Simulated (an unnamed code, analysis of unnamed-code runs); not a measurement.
# Y_La under the (101) surface of LaS2: energy against depth

Question: does neutral Y_La prefer the (101) surface of LaS2 or the inside, and by how much? The same defect is put at one site in each of several layers from the top towards the middle of one slab. Model: a cell of 48 host atoms with 1 La taken out and 1 Y put in.

Method: plane-wave PAW DFT, PBE; a slab with vacuum, neutral defects, in the unnamed code.

### Step 1. The structure

The cell holds 48 atoms: 15 La, 32 S and 1 Y. Its edges and angles: a = 8.288 Å, b = 11.624 Å, c = 24.000 Å, α = 90.0°, β = 90.0°, γ = 90.0°. It derives from LaS2 (space group P2_1/c), repeated 2×1×1. Vacuum lies along c. Nearest the centre at fractional (0.640, 0.063, 0.704): Y31 at 0.00 Å, S33 at 2.88 Å, S13 at 2.88 Å, S16 at 2.90 Å, S44 at 2.90 Å, S37 at 2.91 Å, S40 at 2.92 Å, S20 at 3.00 Å.

Coordinates:

```xyz
48
Lattice="8.2877 0.0000 0.0000 0.0000 11.6236 0.0000 0.0000 0.0000 24.0000" Properties=species:S:1:pos:R:3
La    1.0072    9.7182    8.6002
La    1.0339    3.7731   14.5153
La    3.2092   10.8889   12.6961
La    3.2211    4.9368    7.0101
La    3.0545    1.7102    9.3119
La    3.0730    7.5418   15.5779
La    1.1592    0.7286   16.8940
La    1.0113    6.8142   11.6717
S     1.2186    0.7623   14.0172
S     1.1620    6.8685    7.5385
S     5.2865    6.3012    5.5129
S     2.9701    2.5287   12.3191
S     3.2499   10.3586   16.5713
S     3.1859    5.1379   10.0490
S     0.1582    3.7019   11.1471
S    -0.9268   11.1267   18.5276
S     1.0245    0.0956   10.5887
S     1.0073    5.9926   16.4292
S     3.0846    8.5790   10.4992
S     3.1665    2.7322   16.2673
S     3.0838   11.1525    7.5250
S     3.0564    5.7254   13.4192
S     1.0733    2.9937    7.6333
S     1.0401    8.8811   13.6812
La    5.1513    9.7178    8.6003
La    5.1778    3.7732   14.5156
La    7.3530   10.8892   12.6955
La    7.3653    4.9383    7.0113
La    7.1982    1.7101    9.3112
La    7.2170    7.5419   15.5771
Y     5.3030    0.7289   16.8939
La    5.1548    6.8141   11.6713
S     5.3620    0.7623   14.0180
S     5.3042    6.8683    7.5379
S     9.4299    6.3020    5.5134
S     7.1132    2.5286   12.3196
S     7.3939   10.3578   16.5716
S     7.3312    5.1388   10.0498
S     4.3021    3.7024   11.1467
S     3.2168   11.1278   18.5274
S     5.1685    0.0951   10.5889
S     5.1514    5.9930   16.4295
S     7.2287    8.5791   10.4997
S     7.3107    2.7315   16.2681
S     7.2275   11.1526    7.5245
S     7.2001    5.7249   13.4192
S     5.2176    2.9938    7.6341
S     5.1849    8.8809   13.6802
```

The cell's shortest repeat is 8.3 Å.

### Step 2. The clean slab

The slab is cut stoichiometric, symmetric and without a dipole, at the in-plane lattice of the database's bulk structure, and all its atoms relax. Miller indices refer to pymatgen's conventional standard cell, whose axes can be ordered otherwise than in the space-group symbol.

The input, slab/input.yaml:

```yaml
crystal:
  lattice:
    - [4.143841, 0.0, 0.0]
    - [0.0, 11.623603, 0.0]
    - [0.0, 0.0, 24.0]
  atoms:
    - { symbol: La, position: [0.2899808, 0.8224546, 0.3566376] }
    - { symbol: La, position: [0.2899808, 0.3220844, 0.5985296] }
    - { symbol: La, position: [0.7899808, 0.9255095, 0.5224164] }
    - { symbol: La, position: [0.7899808, 0.4258797, 0.2805245] }
    - { symbol: La, position: [0.7100192, 0.1756946, 0.4014704] }
    - { symbol: La, position: [0.7100192, 0.6753244, 0.6433624] }
    - { symbol: La, position: [0.2100192, 0.0718993, 0.7194755] }
    - { symbol: La, position: [0.2100192, 0.5722695, 0.4775836] }
    - { symbol: S, position: [0.3500748, 0.0495411, 0.5951234] }
    - { symbol: S, position: [0.3500748, 0.5499113, 0.3532314] }
    - { symbol: S, position: [0.8500748, 0.698423, 0.2839307] }
    - { symbol: S, position: [0.8500748, 0.1980528, 0.5258226] }
    - { symbol: S, position: [0.6499252, 0.9478677, 0.6467686] }
    - { symbol: S, position: [0.6499252, 0.4482379, 0.4048766] }
    - { symbol: S, position: [0.1499252, 0.2997262, 0.4741774] }
    - { symbol: S, position: [0.1499252, 0.799356, 0.7160693] }
    - { symbol: S, position: [0.2636859, 0.0033941, 0.4420864] }
    - { symbol: S, position: [0.2636859, 0.5030239, 0.6839783] }
    - { symbol: S, position: [0.7636859, 0.74457, 0.4369677] }
    - { symbol: S, position: [0.7636859, 0.2441998, 0.6788596] }
    - { symbol: S, position: [0.7363141, 0.9947551, 0.3160217] }
    - { symbol: S, position: [0.7363141, 0.4943849, 0.5579136] }
    - { symbol: S, position: [0.2363141, 0.2535791, 0.3211404] }
    - { symbol: S, position: [0.2363141, 0.753209, 0.5630323] }
basis:
  ecutwfc: 420
  xc_grid: 2
hamiltonian:
  xc: pbe
kpoints:
  mp_grid: { grid: [4, 2, 1] }
scf:
  occupations: { method: fermi_dirac, width: 0.01 }
  max_iter: 100
relax:
  f_tol: 0.01
  max_steps: 100
  random_displacement: { amplitude: 0.03, seed: 1630 }
output:
  forces: true
  eigenvalues: true
```

Started as:

```sh
$ dft run input.yaml --threads 4 --pin off --max-ram 15073MiB --backend cpu --events-out ev --progress --plain --runs-dir out
```

Numbers of over 12 decimals in the logs are rounded to 6 here.

The log of the run:

```text
[... repeated set-up lines and file paths are left out, and long positions are rounded to six places ...]
The last accepted step is kept in <dir> (removed where the run ends without a failure and the disk answers)
Engine: dft, aarch64-unknown-linux-gnu
Pseudopotentials: kind: paw
Pseudopotential: La, paw, valence charge 11, recommended cutoff 420 eV (normal), La.paw
Pseudopotential: S, paw, valence charge 6, recommended cutoff 420 eV (normal), S.paw
Functional definition: PBE
  parameter kappa = 0.804
  parameter beta = 0.066725
  exchange = pbe_x(kappa = kappa, mu = beta*pi^2/3)
  correlation = pbe_c(beta = beta)
Crystal: 24 atoms, lattice volume = 1155.993 Å³
Basis set: ecut = 420 eV, 22535 PW (Γ), exchange–correlation on 60×160×324 points (8 copies of the dense FFT grid, shifted against one another)
Bands: 116, of which v1, the nominal top of the filled ones, is band 92 counted from 1 (91 counted from 0)
Symmetry: 1 space group operations
k-points: 6 of 8 (time reversal used)
Non-local potential: La, projectors of the file, l = 0: 3, l = 1: 2, l = 2: 2, l = 3: 3
Non-local potential: S, projectors of the file, l = 0: 2, l = 1: 2, l = 2: 2
PAW form: soft (Blöchl's): semilocal exchange-correlation on the pseudo side does not see the compensation charge
PAW one-centre angular grid: La, 590 points (default); XC on 64 Gauss nodes
PAW one-centre angular grid: S, 110 points (default); XC on 64 Gauss nodes
Initial density: superposition of atomic densities (neutral atoms: chi_scale 0, normalization atom), corrected by the library's trained network
Initial wavefunctions: pseudopotential atomic-orbital guess
Functional: x = pbe(κ = 0.804, μ = 0.219515), c = pbe(β = 0.066725)
SCF iter   1: F=—  HF=-64469.737829 eV  |F-HF|=—  |Δ(HF+E_count)|=         —  Δρ=4.16e-3  dr2=4.06e-1  ethr=1.77e-3  ⟨swp⟩=7.8  Hψ=3181  notcnv=0  defer=33
preconditioner: auto → LDOS  [insulator: Δε(μ)=0.033 eV  Ē_g=9.355 eV  σ=0.010 eV  W_gap=0.57  n_scr=166 (ndim 8)  ℏωp=14.2 eV  f_vac=0.451  D(μ)=19.71/eV (n_scr^D=104)  ε∞_Penn≈3.3  β→1.0]
SCF iter   2: F=—  HF=-64469.741736 eV  |F-HF|=—  |Δ(HF+E_count)|=   3.91e-3  Δρ=2.40e-3  dr2=1.68e-1  ethr=2.20e-4  ⟨swp⟩=3.3  Hψ=1156  notcnv=0  defer=99
SCF iter   3: F=—  HF=-64469.729279 eV  |F-HF|=—  |Δ(HF+E_count)|=   1.25e-2  Δρ=1.53e-3  dr2=9.11e-2  ethr=9.12e-5  ⟨swp⟩=3.8  Hψ=955  notcnv=0  defer=99
SCF iter   4: F=—  HF=-64469.722764 eV  |F-HF|=—  |Δ(HF+E_count)|=   6.52e-3  Δρ=1.11e-3  dr2=5.16e-2  ethr=4.95e-5  ⟨swp⟩=2.3  Hψ=917  notcnv=0  defer=99
SCF iter   5: F=—  HF=-64469.719828 eV  |F-HF|=—  |Δ(HF+E_count)|=   2.94e-3  Δρ=5.89e-4  dr2=1.77e-2  ethr=2.80e-5  ⟨swp⟩=3.0  Hψ=644  notcnv=0  defer=99
[...]
Internal energy: -64475.150155 eV  (E = F + TS)
E sigma→0 (E₀):  -64475.150155 eV
Fermi energy:    1.914894 eV
--- Per-component energies (eV) ---
  E_band       = -1548.319662
  E_kinetic    = 3240.098224
  E_local      = -66256.006061  (includes V_loc(G=0)·N_el)
  E_nonlocal   = 1228.533450
  E_hartree    = 31708.834664
  E_xc         = -2670.808181
  E_vxc        = -2581.727218  (∫ρ·V_xc dr)
  E_paw        = -52943.212661  (= ΣΔE_a)
  E_vpaw       = -596.902919  (= ΣTr[D̂ρ^β])
  E_aug_tail   = 0.000025  (compensation charges beyond the density's cutoff)
  E_ewald      = 21217.410385
  E_smearing   = -0.000000  (= −TS)
  E_closure    = 0.000000  (closes the sum)
  Σ components = -64475.150155   (vs F -64475.150155, Δ=0.00e0)
--- Forces (eV/Å), atoms counted from 1 ---
  atom   1  La     0.00190200     0.00266445     0.00113478
  atom   2  La    -0.00022756    -0.00326727    -0.00138549
  atom   3  La     0.00052925     0.00178350     0.00201805
  atom   4  La     0.00056607    -0.00330288     0.00258981
  atom   5  La    -0.00011160     0.00283841     0.00432272
  atom   6  La     0.00186587     0.00010886    -0.00155327
  atom   7  La     0.00055368    -0.00054011     0.00132324
  atom   8  La    -0.00171118    -0.00362087     0.00090066
[...]
atom  21  S     -0.00095491    -0.00256454    -0.00166969
  atom  22  S      0.00104028     0.00437781     0.00086129
  atom  23  S     -0.00087704     0.00065829    -0.00236091
  atom  24  S      0.00015300    -0.00287787     0.00065518
  max |Σ_I F_I| component: 3.81e-5 eV/Å
--- Band table (eV; the first three rows and the last of 6) ---
  k-point 0: bands = ["-30.6048", "-30.5226", "-30.4759", "-30.4500", [... 108 left out ...] "4.2548", "4.2738", "4.2930", "4.2992"]
  k-point 1: bands = ["-30.6048", "-30.5226", "-30.4759", "-30.4500", [... 108 left out ...] "4.2540", "4.2645", "4.2853", "4.3028"]
  [... further k-points left out ...]
--- Relaxed structure (32 steps of the walk, 30 accepted, 0 SCFs on fresh bases) ---
  F+E_penalty+E_count = -64475.15015479 eV   max|allowed force component| = 8.498e-3 eV/Å
  atoms:
    - { symbol: La, position: [0.242779, 0.835999, 0.358392] }
    - { symbol: La, position: [0.249574, 0.324668, 0.604790] }
    - { symbol: La, position: [0.774477, 0.936780, 0.529014] }
    - { symbol: La, position: [0.777148, 0.424861, 0.292105] }
    - { symbol: La, position: [0.737307, 0.147008, 0.387922] }
    - { symbol: La, position: [0.741531, 0.648847, 0.649096] }
    - { symbol: La, position: [0.279859, 0.062706, 0.703866] }
    - { symbol: La, position: [0.244101, 0.586283, 0.486339] }
    - { symbol: S, position: [0.293935, 0.065495, 0.584088] }
    - { symbol: S, position: [0.279842, 0.590938, 0.314051] }
    - { symbol: S, position: [1.275534, 0.542112, 0.229676] }
    - { symbol: S, position: [0.716757, 0.217567, 0.513286] }
    - { symbol: S, position: [0.784695, 0.891106, 0.690455] }
    - { symbol: S, position: [0.769217, 0.442131, 0.418746] }
    - { symbol: S, position: [0.037942, 0.318495, 0.464475] }
    - { symbol: S, position: [-0.223721, 0.957304, 0.771941] }
[...]
- { symbol: S, position: [0.744035, 0.959387, 0.313535] }
    - { symbol: S, position: [0.737620, 0.492460, 0.559160] }
    - { symbol: S, position: [0.259092, 0.257620, 0.318117] }
    - { symbol: S, position: [0.251217, 0.764091, 0.570048] }
[key lines of the parts left out:]
SCF converged after 6 iterations
Free energy (F): -64475.150155 eV
```

Run time: 16 min. Hardware: 4 threads of Arm Neoverse V1, shared host; peak memory 2.5 GiB.

Step by step (22 of 32):

```
step  energy less that of the first step (eV)  largest force component (eV/Å)
   1                                   0.0000                          2.5582
   2                                  -1.5870                          1.0193
   4                                  -2.8594                          0.3881
   5                                  -2.9798                          0.1370
   7                                  -3.0792                          0.2054
   8                                  -3.2374                          0.3822
  10                                  -3.9357                          0.7528
  11                                  -3.9404                          0.7937
  13                                  -4.1917                          0.4862
  14                                  -4.2730                          0.1120
  16                                  -4.3449                          0.1918
  17                                  -4.3989                          0.2232
  19                                  -4.7290                          0.6460
  20                                  -4.9108                          0.6016
  22                                  -5.0892                          0.5650
  23                                  -5.1997                          0.4160
  25                                  -5.3590                          0.5176
  26                                  -5.4114                          0.2298
  28                                  -5.4268                          0.0651
  29                                  -5.4296                          0.0520
  31                                  -5.4296                          0.0452
  32                                  -5.4308                          0.0085
```

Relaxation steps 27, 31 were tried and not accepted.

The atoms that moved most (Å, from the sites as typed, ahead of the random displacement, the mean shift of all atoms taken out):

```csv
atom,dx,dy,dz,length
S11,1.768,-1.812,-1.302,2.847
S16,-1.544,1.841,1.341,2.751
S13,0.563,-0.655,1.048,1.358
S10,-0.286,0.482,-0.941,1.095
S12,-0.548,0.232,-0.301,0.667
S14,0.499,-0.066,0.333,0.603
S15,-0.459,0.223,-0.233,0.561
La7,0.294,-0.102,-0.375,0.487
```

The relaxed structure:

```xyz
24
Lattice="4.1438 0.0000 0.0000 0.0000 11.6236 0.0000 0.0000 0.0000 24.0000" Properties=species:S:1:pos:R:3
La    1.0060    9.7173    8.6014
La    1.0342    3.7738   14.5150
La    3.2093   10.8888   12.6963
La    3.2204    4.9384    7.0105
La    3.0553    1.7088    9.3101
La    3.0728    7.5419   15.5783
La    1.1597    0.7289   16.8928
La    1.0115    6.8147   11.6721
S     1.2180    0.7613   14.0181
S     1.1596    6.8688    7.5372
S     5.2856    6.3013    5.5122
S     2.9701    2.5289   12.3189
S     3.2517   10.3579   16.5709
S     3.1875    5.1391   10.0499
S     0.1572    3.7021   11.1474
S    -0.9271   11.1273   18.5266
S     1.0244    0.0958   10.5891
S     1.0075    5.9927   16.4294
S     3.0853    8.5791   10.5005
S     3.1671    2.7326   16.2666
S     3.0832   11.1515    7.5248
S     3.0566    5.7242   13.4198
S     1.0736    2.9945    7.6348
S     1.0410    8.8815   13.6812
```

With the common shift taken out, atoms move by up to 2.85 Å from the bulk-cut sites, and by up to 1.34 Å along the normal.

On a dense mesh the slab's energy differs by under 1 meV an atom, so the sampling is kept; the layers are compared at one sampling, where most of this error should cancel, which was not tested.

### Step 3. Does the supercell reconstruct?

The clean supercell is relaxed from displaced atoms, since a reconstruction that only the larger cell allows would otherwise be counted to the defect.

The input, pristine.relax/input.yaml:

```yaml
crystal:
  lattice:
    - [8.287682, 0.0, 0.0]
    - [0.0, 11.623603, 0.0]
    - [0.0, 0.0, 24.0]
  atoms:
    - { symbol: La, position: [0.12138943, 0.8359987, 0.35839194] }
    - { symbol: La, position: [0.12478709, 0.32466782, 0.60478993] }
    - { symbol: La, position: [0.38723849, 0.93677999, 0.52901423] }
    - { symbol: La, position: [0.38857393, 0.42486114, 0.29210472] }
[... 38 atom lines left out ...]
    - { symbol: S, position: [0.87227475, 0.7380752, 0.43751982] }
    - { symbol: S, position: [0.88215131, 0.23509197, 0.67777461] }
    - { symbol: S, position: [0.87201768, 0.95938692, 0.31353497] }
    - { symbol: S, position: [0.86881019, 0.49245985, 0.55915959] }
    - { symbol: S, position: [0.6295461, 0.2576196, 0.31811739] }
    - { symbol: S, position: [0.62560833, 0.76409073, 0.57004803] }
basis:
  ecutwfc: 420
  xc_grid: 2
hamiltonian:
  xc: pbe
kpoints:
  mp_grid: { grid: [2, 2, 1] }
scf:
  occupations: { method: fermi_dirac, width: 0.01 }
  max_iter: 80
output:
  forces: true
relax:
  f_tol: 0.015
  max_steps: 80
  random_displacement: { amplitude: 0.05, seed: 1639 }
```

The log of the run:

```text
[...]
Crystal: 48 atoms, lattice volume = 2311.985 Å³
Basis set: ecut = 420 eV, 45181 PW (Γ), exchange–correlation on 120×160×324 points (8 copies of the dense FFT grid, shifted against one another)
Bands: 232, of which v1, the nominal top of the filled ones, is band 184 counted from 1 (183 counted from 0)
Symmetry: 1 space group operations
k-points: 4
[...]
SCF iter   1: F=—  HF=-128949.902891 eV  |F-HF|=—  |Δ(HF+E_count)|=         —  Δρ=2.70e-3  dr2=5.98e-1  ethr=1.77e-3  ⟨swp⟩=8.8  Hψ=4250  notcnv=0  defer=91
[...]
SCF iter   7: F=-128949.880418 eV  HF=-128949.880419 eV  |F-HF|=7.71e-7  |Δ(HF+E_count)|=   1.07e-5  Δρ=1.02e-5  dr2=5.08e-6  ethr=1.53e-9  ⟨swp⟩=5.2  Hψ=3483  notcnv=0
SCF 1 converged in 7 iterations: F = -128949.880418 eV  dr2 = 5.08e-6
[...]
- { symbol: La, position: [0.140308, 0.062502, 0.704267] }
    - { symbol: La, position: [0.122456, 0.586058, 0.486673] }
    - { symbol: S, position: [0.147470, 0.065398, 0.584403] }
    - { symbol: S, position: [0.140645, 0.590730, 0.314456] }
    - { symbol: S, position: [0.638314, 0.541917, 0.230058] }
    - { symbol: S, position: [0.358809, 0.217363, 0.513649] }
    - { symbol: S, position: [0.392574, 0.890987, 0.690822] }
    - { symbol: S, position: [0.384854, 0.441843, 0.419058] }
    - { symbol: S, position: [0.019521, 0.318295, 0.464813] }
    - { symbol: S, position: [-0.111397, 0.957066, 0.772335] }
[...]
- { symbol: La, position: [0.868981, 0.146942, 0.388317] }
    - { symbol: La, position: [0.871243, 0.648661, 0.649397] }
    - { symbol: La, position: [0.640297, 0.062524, 0.704266] }
    - { symbol: La, position: [0.622421, 0.586043, 0.486655] }
[...]
- { symbol: S, position: [0.872508, 0.959294, 0.313875] }
    - { symbol: S, position: [0.869211, 0.492336, 0.559487] }
    - { symbol: S, position: [0.629995, 0.257379, 0.318439] }
    - { symbol: S, position: [0.626051, 0.763852, 0.570358] }
[key lines of the parts left out:]
SCF converged after 7 iterations
Free energy (F): -128950.300313 eV
Fermi energy:    1.914065 eV
```

Elapsed: 6.4 min, on 4 threads; peak memory 11 GiB; 25 min of CPU time.

Atoms end at most 0.00 Å from the small cell's positions, so the small cell's structure is at least a local minimum.

(Part 1 of 3 ends here.)

[Logs are printed without paths, hosts, clocks, repeated set-up lines and the standing remarks that a program may print on its own settings, such as how far it seeks lower states.]

[Hosts, paths, dates, database ids (printed as entryN), source tags and the programs' standing remarks are cut or masked in the printed files.]

[Maps of the electrostatic potential energy from the unnamed code leave out the sawtooth potential of an applied field or a dipole correction, so their vacuum need not be flat.]
